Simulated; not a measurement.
Computed results, one entry a study.

```
! title: NbB2 (P6/mmm): from the cell to its phonons
! method: DFT PBEsol, scalar-relativistic, plane waves, PAW
! program: unnamed code
! settings of one run: cutoff 420 eV, 18×18×16 k-mesh, 3×3×4 q-mesh, Methfessel-Paxton occupations, smearing width 0.2 eV
! cost: 4 runs, 7.1 min in all on 4 threads of Arm Neoverse V2, shared host (the runs of this entry)
! notes: With no gap, or one that is small against the smearing, the frequencies hang on the k mesh and the smearing, most of all near Kohn anomalies. The phonon runs are without spin polarisation, although the cell has an odd electron count. These are harmonic frequencies at zero temperature: anharmonic shifts, linewidths and thermal expansion are left out.
! space group after relaxation (within 0.01 Å): P6/mmm
! volume per atom: 9.10 Å³
! electronic character: no gap on this mesh
! highest optical mode at the zone centre (no LO-TO term): 808 cm⁻¹
! lowest optical zone-centre mode: 432 cm⁻¹
! lowest mode on the q mesh (acoustic modes at Γ apart): 125 cm⁻¹
! highest frequency on the path or at a solved wavevector: 824 cm⁻¹
! zero-point energy per atom: 89.1 meV
! heat capacity at 300 K: 16.2 J/(mol atoms K)
! vibrational entropy at 300 K: 13.1 J/(mol atoms K)
! Debye temperature (second moment): 981 K
! imaginary modes on the 3×3×4 q mesh: none
CELL_PARAMETERS angstrom
3.09581 0.00000 0.00000
-1.54791 2.68105 0.00000
0.00000 0.00000 3.28810
ATOMIC_POSITIONS crystal
Nb 0.00000 0.00000 0.00000
B 0.33333 0.66667 0.50000
B 0.66667 0.33333 0.50000
```

[Logs are printed without paths, hosts, clocks, repeated set-up lines and the standing remarks that a program may print on its own settings, such as how far it seeks lower states.]

[Hosts, paths, dates, database ids (printed as entryN), source tags and the programs' standing remarks are cut or masked in the printed files.]
